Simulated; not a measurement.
# Charge state −1 of V_O in Al2O3 (R-3c), part 2 of 2

One charge state (−1) of a vacancy in Al2O3 (R-3c), run in a cell of 80 host atoms with 1 O taken out.

Plane-wave PAW DFT, r2SCAN; relaxation and single points of a defect supercell at fixed charge in a uniform background.

So far: Starting point; Geometry, r2SCAN.

## Step 2: Geometry, r2SCAN (continued)

Level of this step: plane-wave PAW DFT, r2SCAN; relaxation of all atoms of a defect supercell at fixed charge in a uniform background.

The steps of the relaxation:

```
step  energy less that of the first step (eV)  largest force component (eV/Å)
   1                                   0.0000                          1.8192
   2                                  -1.1867                          1.1431
   3                                  -1.9215                          1.2190
   4                                  -2.1522                          0.3321
   5                                  -2.1956                          0.1104
   6                                  -2.2033                          0.0696
   7                                  -2.2060                          0.0360
   8                                  -2.2064                          0.0223
   9                                  -2.2065                          0.0085
```

The atoms that moved most (Å, from the sites as typed, ahead of the random displacement, the mean shift of all atoms taken out):

```
atom      dx      dy      dz  length
 O57   0.065  -0.018   0.150   0.164
 O18  -0.017  -0.064  -0.146   0.160
Al41  -0.031  -0.109  -0.037   0.119
 Al2   0.103  -0.026   0.033   0.111
Al52  -0.100   0.047  -0.002   0.111
Al53   0.012   0.109   0.006   0.110
 O47  -0.010   0.026  -0.052   0.060
 O64  -0.017   0.019   0.049   0.055
```

The largest force component ends at 0.0085 eV/Å, within the tolerance of 0.02 eV/Å. The energy fell by 2.21 eV, counted from the randomly displaced start.

Neighbours of the ideal centre at the end:

```
atom  distance (Å)
Al41         1.737
 Al2         1.749
Al52         1.910
Al53         1.911
 O16         2.516
 O79         2.519
 O56         2.731
 O45         2.733
 O64         2.775
 O57         2.778
 O18         2.778
 O47         2.784
```

## Step 3: Single point

This run also reports how far each state near the gap is spread, and the spin density at the nuclei.

Contents of qm1_M1.point/input.yaml:

```yaml
crystal:
  checkpoint: "../qm1_M1.relax.run"
  host: checkpoint
total_charge: -1
basis:
  ecutwfc: 500
  xc_grid: 2
hamiltonian:
  xc: r2scan
kpoints:
  mp_grid: { grid: [1, 1, 1], shift: [0.25, 0.25, 0.25] }
magnetization:
  spin_polarized: true
  initial_magnetization: 1
  spin_locking: { lock_magnetization: hard }
scf:
  occupations: { method: fixed }
  max_iter: 100
output:
  forces: true
  eigenvalues: true
  charged_corrections:
    epsilon: [3.28, 3.28, 3.25]
    static_epsilon: [9.55, 9.55, 11.6]
    defect_position: [0.625, 0.278073, 0.471927]
  eigenstates: { localisation: true }
  populations: true
  efg: {}
checkpoint:
  read: "../qm1_M1.relax.run"
  write: "../qm1_M1.point.run"
  compress: false
  write_wavefunctions: false
  write_every: 100000
```

Launch:

```
$ dft run input.yaml --threads 4 --pin off --max-ram 6594MiB --backend cpu --events-out ev --progress --plain --runs-dir out
```

Numbers of over 12 decimals in the logs are rounded to 6 here.

What it wrote:

```text
[...]
crystal.checkpoint: the structure is that of <dir>, a `relax` run, at its step 9: its result, under r2scan at a charge of -1 e; 79 atoms read, 0 with a starting moment; crystal.structure_sha256 for this input is
[...]
Crystal: 79 atoms, lattice volume = 679.597 Å³
Basis set: ecut = 500 eV, 17281 PW (Γ), exchange–correlation on 150×150×150 points (8 copies of the dense FFT grid, shifted against one another)
Bands: 269, of which v1, the nominal top of the filled ones, is band 190 counted from 1 (189 counted from 0)
Symmetry: 1 space group operations
[...]
k-points: 1
[...]
Stability of the state it starts from, as read at its close in the collinear treatment: not read, because the mixer in use, unlike msr1, does not test its closes by its own steps (another_mixer); its run was given moments
Starting moments: Σ|m| = 1 μB on 79 of 79 sites; this step starts from the density that it was given
[...]
SCF iter   1: F=—  HF=-44137.108899 eV  |F-HF|=—  |Δ(HF+E_count)|=         —  Δρ=3.38e-7 (↑3.36e-7 ↓3.38e-7)  dr2=1.82e-9  dr2_τ=3.77e-11  dr2_m=1.95e-12  M=1.000 μB ∫|m|=1.145 μB  β_m=1.20  ethr=1.54e-12  ⟨swp⟩=3.5  Hψ=1267  notcnv=0
[...]
SCF iter   2: F=-44137.108899 eV  HF=-44137.108899 eV  |F-HF|=5.53e-10  |Δ(HF+E_count)|=  5.24e-10  Δρ=2.52e-7 (↑2.51e-7 ↓2.52e-7)  dr2=1.07e-9  dr2_τ=1.98e-11  dr2_m=2.14e-13  M=1.000 μB ∫|m|=1.145 μB  ethr=1.00e-12  ⟨swp⟩=2.0  Hψ=549  notcnv=0
SCF 1 converged in 2 iterations: F = -44137.108899 eV  dr2 = 1.07e-9
[...]
this state was not tested for a lower state beside it, because the mixer in use, unlike msr1, does not test its closes by its own steps (another_mixer; see scf.mixing.algorithm and scf.lower_state_search)
SCF converged after 2 iterations
Magnetization: 1.0000 μB (190.0000 up, 189.0000 down)
Absolute magnetization: 1.1525 μB (∫|ρ↑−ρ↓|, with the PAW one-centre terms)
[...]
Per-site moments (μB) at R_I (Å): [(0.000223335, 0.759035), (0.051647, 0.782448), (0.000375297, 0.764102), [... 76 left out ...]
Free energy (F): -44137.108899 eV
[...]
Internal energy: -44137.108899 eV  (E = F + TS)
E sigma→0 (E₀):  -44137.108899 eV
Fermi energy:    13.644470 (↑ 13.644470, ↓ 10.095135) eV
[...]
--- Forces (eV/Å), atoms counted from 1 ---
  atom   1  Al     0.00077891    -0.00154185     0.00197760
  atom   2  Al     0.00205340    -0.00579952    -0.00222789
  [... 13 atoms left out ...]
  atom  16  O      0.00272432    -0.00820024     0.00285237
  [... 24 atoms left out ...]
  atom  41  Al     0.00335242    -0.00199098     0.00007197
  [... 3 atoms left out ...]
  atom  45  O      0.00234704    -0.00339045    -0.00393329
  [... 6 atoms left out ...]
  atom  52  Al    -0.00490803     0.00011268     0.00023067
  atom  53  Al    -0.00045406     0.00250542    -0.00083759
  [... 2 atoms left out ...]
  atom  56  O     -0.00432587    -0.00337908     0.00108497
  atom  57  O      0.00624389    -0.00226291     0.00344843
  [... 6 atoms left out ...]
  atom  64  O      0.00016013     0.00367228     0.00429819
  [... 14 atoms left out ...]
  atom  79  O     -0.00174049     0.00187087     0.00249199
  max |Σ_I F_I| component: 6.42e-4 eV/Å
--- PAW observables at the nuclei: V_zz in 10²¹ V/m², potentials from the cell's mean, atoms counted from 1 ---
  [... 2 lines on atoms farther from the defect left out ...]
  atom   2  Al V_zz =    -3.041999   η = 0.4386   by run symmetry: allowed
            electrostatic potential = -1231.533081 V   contact ρ = 10064.694752 e/Å³   contact ρ_s (e/Å³): all electrons +4.178017, valence +4.103725
  [... 26 lines on atoms farther from the defect left out ...]
  atom  16  O  V_zz =    -4.278126   η = 0.3421   by run symmetry: allowed
[...]
atom  41  Al V_zz =    -3.053425   η = 0.4542   by run symmetry: allowed
[...]
atom  45  O  V_zz =    -3.937155   η = 0.3919   by run symmetry: allowed
[...]
atom  52  Al V_zz =    -1.467056   η = 0.4026   by run symmetry: allowed
[...]
atom  53  Al V_zz =    -1.556578   η = 0.3686   by run symmetry: allowed
[...]
atom  56  O  V_zz =    -3.915617   η = 0.3916   by run symmetry: allowed
[...]
atom  57  O  V_zz =    -3.206469   η = 0.0258   by run symmetry: allowed
[...]
atom  64  O  V_zz =    -3.790149   η = 0.5861   by run symmetry: allowed
[...]
atom  79  O  V_zz =    -4.280754   η = 0.3530   by run symmetry: allowed
[...]
F Makov-Payne    = n/a  (the rows are of the electrons' constant alone; dft place-levels tells what screens the charge)
[...]
--- Band table (eV) ---
[...]
--- Löwdin populations: 79 sites ---
  site symbol       q [e]    m [muB]
     0     Al      1.6560    -0.0007
     1     Al      2.0330     0.2031
  [... 13 atoms left out ...]
    15      O      6.8387     0.0081
  [... 24 atoms left out ...]
    40     Al      2.0325     0.1964
  [... 3 atoms left out ...]
    44      O      6.8417     0.0058
  [... 6 atoms left out ...]
    51     Al      1.8917     0.1377
    52     Al      1.8941     0.1441
  [... 2 atoms left out ...]
    55      O      6.8417     0.0060
    56      O      6.8603     0.0643
  [... 6 atoms left out ...]
    63      O      6.8423     0.0145
  [... 14 atoms left out ...]
    78      O      6.8389     0.0088
  spilling = 0.008447 (of n_electrons = 379.000000)
```

It took 36 s on 4 threads of Arm Neoverse V2, shared host; peak memory 2.6 GiB.

States next to the filling edge at the first k-point, on the run's own zero (eigenstates.tsv). The participation number counts the atoms that a state is spread over, of 79; bands count from 0.

```
spin  band  energy (eV)  occupation  participation  largest share on  share
down   183        6.963        1.00           35.1                O7   0.07
down   184        7.001        1.00           37.5               O18   0.07
down   185        7.070        1.00           27.1               O57   0.08
down   186        7.172        1.00           30.2               O18   0.08
down   187        7.185        1.00           39.2               O57   0.07
down   188       10.095        1.00            8.7              Al41   0.20
down   189       14.791        0.00           74.0              Al53   0.02
down   190       15.434        0.00           11.3               Al2   0.19
down   191       15.569        0.00           11.5              Al41   0.14
down   192       15.823        0.00           21.3              Al41   0.10
down   193       16.495        0.00           66.8              Al52   0.04
  up   184        6.985        1.00           39.2                O7   0.06
  up   185        7.031        1.00           27.9               O57   0.08
  up   186        7.152        1.00           34.0               O18   0.06
  up   187        7.169        1.00           45.0               O57   0.04
  up   188        9.590        1.00            9.5              Al41   0.19
  up   189       13.645        1.00            9.1               Al2   0.18
  up   190       14.871        0.00           77.1               Al2   0.02
  up   191       15.491        0.00           11.3               Al2   0.15
  up   192       15.648        0.00           17.4              Al41   0.13
  up   193       16.388        0.00           75.4              Al52   0.02
  up   194       17.315        0.00           67.0               O19   0.02
```

Under r2SCAN at one point at (¼, ¼, ¼), the highest filled state is spin up, spread over 9 of 79 atoms, and the lowest empty one, 1.15 eV above it, is spin down, spread over 74 of 79 atoms.

Löwdin populations of the atoms near the centre, and their excess over far atoms of the same element, which can also hold differences between inequivalent host sites (the log counts sites from 0):

```
atom  distance from the centre (Å)  electrons  excess
Al41                          1.74      2.032   0.377
 Al2                          1.75      2.033   0.378
Al52                          1.91      1.892   0.237
Al53                          1.91      1.894   0.239
 O16                          2.52      6.839  -0.004
 O79                          2.52      6.839  -0.003
 O56                          2.73      6.842  -0.001
 O45                          2.73      6.842  -0.001
```

The largest moments in the atoms' spheres: O57 0.06, O18 0.06, Al2 0.05, Al41 0.05, Al53 0.03, Al52 0.03 μB.

Isotropic hyperfine couplings from the contact spin densities (Fermi contact term with core polarisation, no dipolar part), the largest:

```
atom  isotope  distance from the centre (Å)  contact spin density (e/Å³)  A (MHz)
 Al2     27Al                          1.75                         4.18    721.7
Al41     27Al                          1.74                         4.06    701.7
Al53     27Al                          1.91                         1.99    343.1
Al52     27Al                          1.91                         1.87    323.6
 O57      17O                          2.78                         1.67   -149.9
 O18      17O                          2.78                         1.65   -147.9
Al13     27Al                          4.37                        0.295     51.0
Al14     27Al                          4.38                        0.295     50.9
 O47      17O                          2.78                        0.414    -37.2
 O64      17O                          2.78                        0.395    -35.5
```

From the caveats of place-levels on the r2SCAN run of this state at one point at (¼, ¼, ¼), each cut to its opening words:

- charge −1 (1 μB): how wide its charge is, is not read beside other atoms or cores, and a band state would take no correction
- charge −1 (1 μB): its displacements don't fall off away from the defect: farther atoms stand 0.016 Å off the host's places
- charge −1 (1 μB): flagged: stability check not made

## Step 4: Outcome

```yaml
charge: −1
total_moment: 1.00 μB, locked in the input
energy_gained_in_the_first_finished_relaxation_of_this_state_as_set_up: 2.21 eV, from the randomly displaced start
largest_displacement_from_the_ideal_sites: 0.16 Å
atoms_nearest_to_the_centre: Al 1.74, Al 1.75, Al 1.91, Al 1.91, O 2.52, O 2.52 Å
highest_filled_state_at_the_first_k_point: spin up, spread over 9 of 79 atoms
lowest_empty_state_at_the_first_k_point: 1.15 eV above it, spin down, spread over 74 of 79 atoms
largest_contact_hyperfine_coupling: 722 MHz (27Al, Al2)
```

At charge −1 the cell relaxes by 2.21 eV from its start (a figure that depends in part on that start) in its first finished relaxation; after the last one (r2SCAN) atoms stand up to 0.16 Å from the ideal sites; at the first k-point the highest filled state is spread over 9 of 79 atoms and the lowest empty one lies 1.15 eV above it. place-levels (r2SCAN) holds charge −1 at 1 μB, and puts (0/−1) at 7.28 eV above the valence top, with a gap of 7.14 eV. The energy fell by 2.207 eV from the randomly displaced start; against the sites as typed, O57 ends farthest off, by 0.16 Å, once the mean shift is taken out. Keep in mind: one k-point off the zone centre stands for the whole zone; r2SCAN makes the gap too small and tends to spread out bound carriers.

[Logs are printed without paths, hosts, clocks, repeated set-up lines and the standing remarks that a program may print on its own settings, such as how far it seeks lower states.]

[Hosts, paths, dates, database ids (printed as entryN), source tags and the programs' standing remarks are cut or masked in the printed files.]

[A defect's name tells the site on which it was built; relaxed atoms can leave that site.]

[For some hosts the program warned that the k-mesh of the response run may be too coarse for force constants and the static dielectric constant; such warnings are not shown here.]
